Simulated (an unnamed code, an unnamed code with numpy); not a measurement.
# ThSO: doping and the phonons, part 2 of 2

Does heavy doping soften ThSO?

unnamed code; DFT PBEsol, scalar-relativistic, plane waves, PAW.

So far: Starting point; The cell as tabulated; Self-consistent run, charge -0.24 e/cell.

### 4. Phonons, charge -0.24 e/cell

Phonons follow from the second derivative of the energy, found here by linear response.

Input file input.yaml:

```yaml
crystal:
  lattice:
    - [3.963, 0.0, 0.0]
    - [0.0, 3.963, 0.0]
    - [0.0, 0.0, 6.746]
  atoms:
    - { symbol: Th, position: [0.0, 0.5, 0.1990942316] }
    - { symbol: Th, position: [0.5, 0.0, 0.8009057684] }
    - { symbol: S, position: [0.0, 0.5, 0.6385959792] }
    - { symbol: S, position: [0.5, 0.0, 0.3614040208] }
    - { symbol: O, position: [0.0, 0.0, 0.0] }
    - { symbol: O, position: [0.5, 0.5, 0.0] }
total_charge: -0.24
kpoints:
  mp_grid: { grid: [8, 8, 6] }
hamiltonian:
  xc: pbesol
scf:
  occupations: { method: fermi_dirac, width: 0.026 }
  n_extra_bands: 12
output:
  eigenvalues: true
phonons:
  method: dfpt
```

Started as:

```
> dft run input.yaml --threads 4 --pin off --max-ram 9216MiB --backend cpu --events-out ev --progress --plain --runs-dir out
```

Numbers of over 12 decimals in the logs are rounded to 6 here.

The log of the run:

```text
[...]
zone centre: on kpoints.mp_grid the ground state, and the responses unless they are solved on pairs of k-points, stand on 100 of the mesh's 384 k-points, reduced under 4 symmetry operations, with k and −k counted as one. Each operation leaves every solved displacement unchanged or reverses it
[...]
Crystal: 6 atoms, lattice volume = 105.948 Å³
Basis set: ecut = 420 eV, 2079 PW (Γ), exchange–correlation on 60×60×96 points (8 copies of the dense FFT grid, shifted against one another)
Bands: 37, of which v1, the nominal top of the filled ones, is band 24 counted from 1 (23 counted from 0)
Symmetry: 16 space group operations
k-points: 100 of 384 (irreducible under 4 space group operations, time reversal used)
[...]
SCF iter   1: F=—  HF=-29014.063918 eV  |F-HF|=—  |Δ(HF+E_count)|=         —  Δρ=2.19e-2  dr2=5.75e-1  ethr=1.77e-3  ⟨swp⟩=6.6  Hψ=16234  notcnv=0  defer=4
[...]
SCF iter  11: F=-29013.947853 eV  HF=-29013.947853 eV  |F-HF|=7.28e-12  |Δ(HF+E_count)|=  7.28e-12  Δρ=9.48e-8  dr2=8.45e-12  ethr=1.00e-12  ⟨swp⟩=12.2  Hψ=19754  notcnv=0
SCF 1 converged in 11 iterations: F = -29013.947853 eV  dr2 = 8.45e-12
[...]
DFPT response loops at Γ: preconditioner auto → Kerker (q_TF=auto, 2.393 Å⁻¹) (partly filled bands, converged f_vac=0.000); β = 1.00, the filter's whole step (`scf.mixing.beta` (0.50) is not read by the response loops under this deck's `scf.mixing.preconditioner`; to damp them name `kerker` or `kerker_dos`, under which they read `scf.mixing.beta`, and type it under 1.00, their step now; both keys bind the ground state too); Broyden in place of MSR1
SCF converged after 11 iterations
Free energy (F): -29013.947853 eV
[...]
Internal energy: -29013.946624 eV  (E = F + TS)
E sigma→0 (E₀):  -29013.947238 eV
Entropy (-TS):   -0.001229 eV (-0.205 meV/atom)
Fermi energy:    14.210619 eV
[...]
--- Band table (eV; the first three rows and the last of 100) ---
  k-point 0: bands = [... 20 lower, 10.3652, 12.1976, 12.2429, 12.2429, 13.2520, 14.7033, 15.2701, 15.5193, ... 9 higher]
  k-point 1: bands = [... 20 lower, 10.4836, 11.9364, 12.1420, 12.1420, 13.3484, 14.6096, 15.2769, 15.5496, ... 9 higher]
  k-point 2: bands = [... 20 lower, 10.7527, 11.3614, 11.8942, 11.8942, 13.6125, 14.3490, 15.2932, 15.5791, ... 9 higher]
  k-point 99: bands = [... 20 lower, 11.1174, 11.1174, 11.2603, 11.2603, 15.3486, 15.3486, 15.4326, 15.4326, ... 9 higher]
--- Phonons (Γ-DFPT): 6 representative perturbations + reference, on 100 of 384 k-points (Σ response iterations 19) ---
  k mesh reduced under 4 symmetry operations, with k and −k counted as one. Each operation leaves every solved displacement unchanged or reverses it
  ASR residual: 1.246e-4 → 0.000e0 eV/Å²; symmetrization residual: 2.233e-5 eV/Å²
  ASR residual per site (eV/Å²): 1.83e-5 1.83e-5 4.49e-5 4.49e-5 1.25e-4 1.25e-4
  Γ frequencies (cm⁻¹): 0.00 0.00 0.00 91.41 91.41 162.25 178.12 178.12 185.36 237.35 237.35 268.56 297.66 297.66 342.30 428.60 436.11 436.11
  non-analytic LO–TO correction: not included (Born effective charges unavailable; polar crystals: no LO–TO splitting at Γ)
```

It took 48 s on 4 threads of AMD EPYC 7B13 (Zen 3), shared host; peak memory 1.7 GiB.

Numbers from this step:

| Quantity | Value |
| --- | --- |
| point group | 4/mmm |

### 5. Ground state, charge -0.06 e/cell

input.yaml, as its differences from that of step 4:

```diff
@@ -12,3 +12,3 @@
     - { symbol: O, position: [0.5, 0.5, 0.0] }
-total_charge: -0.24
+total_charge: -0.06
 kpoints:
@@ -21,4 +21,5 @@
 output:
+  forces: true
+  stress: true
   eigenvalues: true
-phonons:
-  method: dfpt
+  populations: true
```

The log of the run:

```text
[...]
Crystal: 6 atoms, lattice volume = 105.948 Å³
Basis set: ecut = 420 eV, 2079 PW (Γ), exchange–correlation on 54×54×96 points (8 copies of the dense FFT grid, shifted against one another)
Bands: 37, of which v1, the nominal top of the filled ones, is band 24 counted from 1 (23 counted from 0)
Symmetry: 16 space group operations
[...]
k-points: 60 of 384
[...]
k-point 2: bands = [... 20 lower, 10.7687, 11.3933, 11.9030, 11.9030, 13.6007, 14.3258, 15.2783, 15.5696, ... 9 higher]
  k-point 59: bands = [... 20 lower, 11.1491, 11.1491, 11.2693, 11.2693, 15.3152, 15.3152, 15.4077, 15.4077, ... 9 higher]
--- Löwdin populations: 6 sites ---
  site symbol       q [e]
     0     Th     11.2411
     1     Th     11.2411
     2      S      6.2676
     3      S      6.2676
     4      O      6.4513
     5      O      6.4513
  spilling = 0.002911 (of n_electrons = 48.060000)
[key lines of the parts left out:]
SCF converged after 7 iterations
Free energy (F): -29016.459107 eV
Fermi energy:    13.669342 eV
P = ⅓ Tr σ = -3.4655 GPa (-34.655 kbar)
```

Wall time 3.6 s (4 threads); peak memory 0.61 GiB.

### 6. Phonons, charge -0.06 e/cell

input.yaml, as its differences from that of step 5:

```diff
@@ -21,5 +21,4 @@
 output:
-  forces: true
-  stress: true
   eigenvalues: true
-  populations: true
+phonons:
+  method: dfpt
```

The log of the run:

```text
[...]
Crystal: 6 atoms, lattice volume = 105.948 Å³
Basis set: ecut = 420 eV, 2079 PW (Γ), exchange–correlation on 60×60×96 points (8 copies of the dense FFT grid, shifted against one another)
Bands: 37, of which v1, the nominal top of the filled ones, is band 24 counted from 1 (23 counted from 0)
Symmetry: 16 space group operations
k-points: 100 of 384 (irreducible under 4 space group operations, time reversal used)
[...]
k-point 2: bands = [... 20 lower, 10.7687, 11.3933, 11.9030, 11.9030, 13.6007, 14.3258, 15.2783, 15.5696, ... 9 higher]
  k-point 99: bands = [... 20 lower, 11.1491, 11.1491, 11.2693, 11.2693, 15.3152, 15.3152, 15.4077, 15.4077, ... 9 higher]
[...]
ASR residual: 6.908e-5 → 0.000e0 eV/Å²; symmetrization residual: 9.815e-6 eV/Å²
  ASR residual per site (eV/Å²): 6.91e-5 6.91e-5 3.29e-5 3.29e-5 2.03e-5 2.03e-5
[...]
[key lines of the parts left out:]
SCF converged after 9 iterations
Free energy (F): -29016.459107 eV
Fermi energy:    13.669338 eV
```

Elapsed: 49 s, on 4 threads; peak memory 1.7 GiB.

### 7. Self-consistent run, charge 0 e/cell

input.yaml, as its differences from that of step 6:

```diff
@@ -12,3 +12,2 @@
     - { symbol: O, position: [0.5, 0.5, 0.0] }
-total_charge: -0.06
 kpoints:
@@ -21,4 +20,5 @@
 output:
+  forces: true
+  stress: true
   eigenvalues: true
-phonons:
-  method: dfpt
+  populations: true
```

The log of the run:

```text
[...]
Crystal: 6 atoms, lattice volume = 105.948 Å³
Basis set: ecut = 420 eV, 2079 PW (Γ), exchange–correlation on 54×54×96 points (8 copies of the dense FFT grid, shifted against one another)
Bands: 36, of which v1, the nominal top of the filled ones, is band 24 counted from 1 (23 counted from 0)
Symmetry: 16 space group operations
[...]
k-points: 60 of 384
[...]
k-point 2: bands = [... 20 lower, 10.7744, 11.4046, 11.9060, 11.9060, 13.5981, 14.3204, 15.2779, 15.5701, ... 8 higher]
  k-point 59: bands = [... 20 lower, 11.1608, 11.1608, 11.2724, 11.2724, 15.3089, 15.3089, 15.4040, 15.4040, ... 8 higher]
--- Löwdin populations: 6 sites ---
  site symbol       q [e]
     0     Th     11.2180
     1     Th     11.2180
     2      S      6.2658
     3      S      6.2658
     4      O      6.4484
     5      O      6.4484
  spilling = 0.002825 (of n_electrons = 48.000000)
[key lines of the parts left out:]
SCF converged after 7 iterations
Free energy (F): -29017.270801 eV
Fermi energy:    12.762252 eV
P = ⅓ Tr σ = -2.9460 GPa (-29.460 kbar)
```

Wall time 3.4 s (4 threads); peak memory 0.6 GiB; 12 s of CPU time.

At this level the gap is 0.98 eV on the k-mesh of the self-consistent run, which can miss the band edges.

### 8. Phonons, charge 0 e/cell

input.yaml, as its differences from that of step 7:

```diff
@@ -20,5 +20,4 @@
 output:
-  forces: true
-  stress: true
   eigenvalues: true
-  populations: true
+phonons:
+  method: dfpt
```

The log of the run:

```text
[...]
Crystal: 6 atoms, lattice volume = 105.948 Å³
Basis set: ecut = 420 eV, 2079 PW (Γ), exchange–correlation on 60×60×96 points (8 copies of the dense FFT grid, shifted against one another)
Bands: 36, of which v1, the nominal top of the filled ones, is band 24 counted from 1 (23 counted from 0)
Symmetry: 16 space group operations
k-points: 100 of 384 (irreducible under 4 space group operations, time reversal used)
[...]
k-point 2: bands = [... 20 lower, 10.7744, 11.4046, 11.9060, 11.9060, 13.5981, 14.3204, 15.2779, 15.5701, ... 8 higher]
  k-point 99: bands = [... 20 lower, 11.1608, 11.1608, 11.2724, 11.2724, 15.3089, 15.3089, 15.4039, 15.4039, ... 8 higher]
[...]
ASR residual: 7.160e-5 → 0.000e0 eV/Å²; symmetrization residual: 4.012e-6 eV/Å²
  ASR residual per site (eV/Å²): 7.16e-5 7.16e-5 4.90e-5 4.90e-5 3.21e-5 3.21e-5
[...]
[key lines of the parts left out:]
SCF converged after 9 iterations
Free energy (F): -29017.270801 eV
Fermi energy:    12.762247 eV
```

Run time: 48 s. Hardware: 4 threads; peak memory 1.6 GiB; 2.9 min of CPU time.

### 9. Self-consistent run, charge 0.06 e/cell

input.yaml, as its differences from that of step 8:

```diff
@@ -12,2 +12,3 @@
     - { symbol: O, position: [0.5, 0.5, 0.0] }
+total_charge: 0.06
 kpoints:
@@ -20,4 +21,5 @@
 output:
+  forces: true
+  stress: true
   eigenvalues: true
-phonons:
-  method: dfpt
+  populations: true
```

The log of the run:

```text
[...]
Crystal: 6 atoms, lattice volume = 105.948 Å³
Basis set: ecut = 420 eV, 2079 PW (Γ), exchange–correlation on 54×54×96 points (8 copies of the dense FFT grid, shifted against one another)
Bands: 36, of which v1, the nominal top of the filled ones, is band 24 counted from 1 (23 counted from 0)
Symmetry: 16 space group operations
[...]
k-points: 60 of 384
[...]
k-point 2: bands = [... 20 lower, 10.7652, 11.3917, 11.8919, 11.8919, 13.6052, 14.3279, 15.2898, 15.5779, ... 8 higher]
  k-point 59: bands = [... 20 lower, 11.1525, 11.1525, 11.2603, 11.2603, 15.3186, 15.3186, 15.4121, 15.4121, ... 8 higher]
--- Löwdin populations: 6 sites ---
  site symbol       q [e]
     0     Th     11.2067
     1     Th     11.2067
     2      S      6.2513
     3      S      6.2513
     4      O      6.4449
     5      O      6.4449
  spilling = 0.002799 (of n_electrons = 47.940000)
[key lines of the parts left out:]
SCF converged after 8 iterations
Free energy (F): -29018.001408 eV
Fermi energy:    12.105289 eV
P = ⅓ Tr σ = -2.6235 GPa (-26.235 kbar)
```

It took 3.6 s on 4 threads; peak memory 0.61 GiB; 13 s of CPU time.

### 10. Phonons, charge 0.06 e/cell

input.yaml, as its differences from that of step 9:

```diff
@@ -21,5 +21,4 @@
 output:
-  forces: true
-  stress: true
   eigenvalues: true
-  populations: true
+phonons:
+  method: dfpt
```

The log of the run:

```text
[...]
Crystal: 6 atoms, lattice volume = 105.948 Å³
Basis set: ecut = 420 eV, 2079 PW (Γ), exchange–correlation on 60×60×96 points (8 copies of the dense FFT grid, shifted against one another)
Bands: 36, of which v1, the nominal top of the filled ones, is band 24 counted from 1 (23 counted from 0)
Symmetry: 16 space group operations
k-points: 100 of 384 (irreducible under 4 space group operations, time reversal used)
[...]
k-point 2: bands = [... 20 lower, 10.7652, 11.3917, 11.8919, 11.8919, 13.6052, 14.3280, 15.2899, 15.5779, ... 8 higher]
  k-point 99: bands = [... 20 lower, 11.1525, 11.1525, 11.2603, 11.2603, 15.3186, 15.3186, 15.4121, 15.4121, ... 8 higher]
[...]
ASR residual: 5.890e-5 → 0.000e0 eV/Å²; symmetrization residual: 4.023e-6 eV/Å²
  ASR residual per site (eV/Å²): 5.89e-5 5.89e-5 3.35e-5 3.35e-5 5.37e-5 5.37e-5
[...]
[key lines of the parts left out:]
SCF converged after 10 iterations
Free energy (F): -29018.001408 eV
Fermi energy:    12.105274 eV
```

Elapsed: 49 s, on 4 threads; peak memory 1.7 GiB.

### 11. Ground state, charge 0.24 e/cell

input.yaml, as its differences from that of step 10:

```diff
@@ -12,3 +12,3 @@
     - { symbol: O, position: [0.5, 0.5, 0.0] }
-total_charge: 0.06
+total_charge: 0.24
 kpoints:
@@ -21,4 +21,5 @@
 output:
+  forces: true
+  stress: true
   eigenvalues: true
-phonons:
-  method: dfpt
+  populations: true
```

The log of the run:

```text
[...]
Crystal: 6 atoms, lattice volume = 105.948 Å³
Basis set: ecut = 420 eV, 2079 PW (Γ), exchange–correlation on 54×54×96 points (8 copies of the dense FFT grid, shifted against one another)
Bands: 36, of which v1, the nominal top of the filled ones, is band 24 counted from 1 (23 counted from 0)
Symmetry: 16 space group operations
[...]
k-points: 60 of 384
[...]
k-point 2: bands = [... 20 lower, 10.7404, 11.3540, 11.8532, 11.8532, 13.6273, 14.3507, 15.3235, 15.6003, ... 8 higher]
  k-point 59: bands = [... 20 lower, 11.1278, 11.1278, 11.2275, 11.2275, 15.3464, 15.3464, 15.4352, 15.4352, ... 8 higher]
--- Löwdin populations: 6 sites ---
  site symbol       q [e]
     0     Th     11.1717
     1     Th     11.1717
     2      S      6.2089
     3      S      6.2089
     4      O      6.4344
     5      O      6.4344
  spilling = 0.002723 (of n_electrons = 47.760000)
[key lines of the parts left out:]
SCF converged after 8 iterations
Free energy (F): -29020.158228 eV
Fermi energy:    11.894316 eV
P = ⅓ Tr σ = -1.5812 GPa (-15.812 kbar)
```

It took 3.8 s on 4 threads; peak memory 0.6 GiB; 13 s of CPU time.

### 12. Phonons, charge 0.24 e/cell

input.yaml, as its differences from that of step 11:

```diff
@@ -21,5 +21,4 @@
 output:
-  forces: true
-  stress: true
   eigenvalues: true
-  populations: true
+phonons:
+  method: dfpt
```

The log of the run:

```text
[...]
Crystal: 6 atoms, lattice volume = 105.948 Å³
Basis set: ecut = 420 eV, 2079 PW (Γ), exchange–correlation on 60×60×96 points (8 copies of the dense FFT grid, shifted against one another)
Bands: 36, of which v1, the nominal top of the filled ones, is band 24 counted from 1 (23 counted from 0)
Symmetry: 16 space group operations
k-points: 100 of 384 (irreducible under 4 space group operations, time reversal used)
[...]
k-point 2: bands = [... 20 lower, 10.7404, 11.3540, 11.8532, 11.8532, 13.6273, 14.3507, 15.3235, 15.6003, ... 8 higher]
  k-point 99: bands = [... 20 lower, 11.1279, 11.1279, 11.2275, 11.2275, 15.3464, 15.3464, 15.4352, 15.4352, ... 8 higher]
[...]
ASR residual: 2.684e-5 → 0.000e0 eV/Å²; symmetrization residual: 5.411e-6 eV/Å²
  ASR residual per site (eV/Å²): 1.37e-5 1.37e-5 2.68e-5 2.68e-5 1.76e-5 1.76e-5
[...]
[key lines of the parts left out:]
SCF converged after 11 iterations
Free energy (F): -29020.158228 eV
Fermi energy:    11.894331 eV
```

Elapsed: 48 s, on 4 threads; peak memory 1.7 GiB.

### 13. The series

This step: DFT PBEsol, scalar-relativistic, plane waves, PAW (unnamed code with numpy post-processing).

At the cell of the ground state; adiabatic phonons, no LO-TO term. Series, by row:

| cell charge x on a uniform background (positive: holes) (e/cell) | carriers (cm^-3) | pressure change (GPa) | gap between the band sets (eV) | Fermi level - valence top (eV) | largest force component (eV/Å) | highest Γ mode (cm⁻¹) | lowest optical Γ mode (cm⁻¹) | lowest mode off Γ (cm⁻¹) |
| --- | --- | --- | --- | --- | --- | --- | --- | --- |
| -0.24 | 2.27e21 | -1.882 | 1.009 | 1.968 | 0.36 | 436.1 | 91.4 | - |
| -0.06 | 5.66e20 | -0.519 | 0.9887 | 1.414 | 0.0971 | 460.6 | 91.3 | - |
| 0 | 0 | 0 | 0.9827 | - | 7.00e-4 | 469.2 | 91 | - |
| 0.06 | 5.66e20 | 0.323 | 1.004 | -0.1398 | 0.0401 | 466.6 | 91.7 | - |
| 0.24 | 2.27e21 | 1.365 | 1.066 | -0.3112 | 0.1467 | 460 | 92.8 | - |

Table of frequency by cell charge x on a uniform background (positive: holes):

| cell charge x on a uniform background (positive: holes) (e/cell) | highest Γ mode (cm⁻¹) | lowest optical Γ mode (cm⁻¹) |
| --- | --- | --- |
| -0.240 | 436 | 91.4 |
| -0.060 | 461 | 91.3 |
| 0.000 | 469 | 91 |
| 0.060 | 467 | 91.7 |
| 0.240 | 460 | 92.8 |

### 14. Results

```json
{
  "cell charge x on a uniform background (positive: holes) (e/cell), first and last": "-0.24 and 0.24",
  "pressure change (GPa), first and last": "-1.882 and 1.365",
  "gap between the band sets (eV), first and last": "1.009 and 1.066",
  "Fermi level - valence top (eV), first and last": "1.968 and -0.3112",
  "largest force component (eV/Å), first and last": "0.36 and 0.1467",
  "highest Γ mode (cm⁻¹), first and last": "436.1 and 460",
  "lowest optical Γ mode (cm⁻¹), first and last": "91.4 and 92.8"
}
```

In words: With electrons at 2.3e21 cm⁻³ the highest zone-centre frequency falls by 7.1 %. With holes at 2.3e21 cm⁻³ the highest zone-centre frequency falls by 2.0 %. The highest zone-centre frequency goes from 469 to 460 cm⁻¹ at the last point. Frequencies are ranked by size, not followed by pattern, so where modes cross a single mode can soften far more than these figures show. In the members of the series only the zone centre was solved for the phonons. The ions stay at the places of the neutral crystal. The added charge is neutralised by a uniform background, so no dopant atoms are present, and the pressure of such a cell depends on that convention. Spin–orbit coupling is left out, which can shift and split bands of the heavier elements.

[Launcher and loader lines and one remark on files are left out of these logs.]

[Logs are printed without paths, hosts, clocks, repeated set-up lines and the standing remarks that a program may print on its own settings, such as how far it seeks lower states.]

[Hosts, paths, dates, database ids (printed as entryN), source tags and the programs' standing remarks are cut or masked in the printed files.]
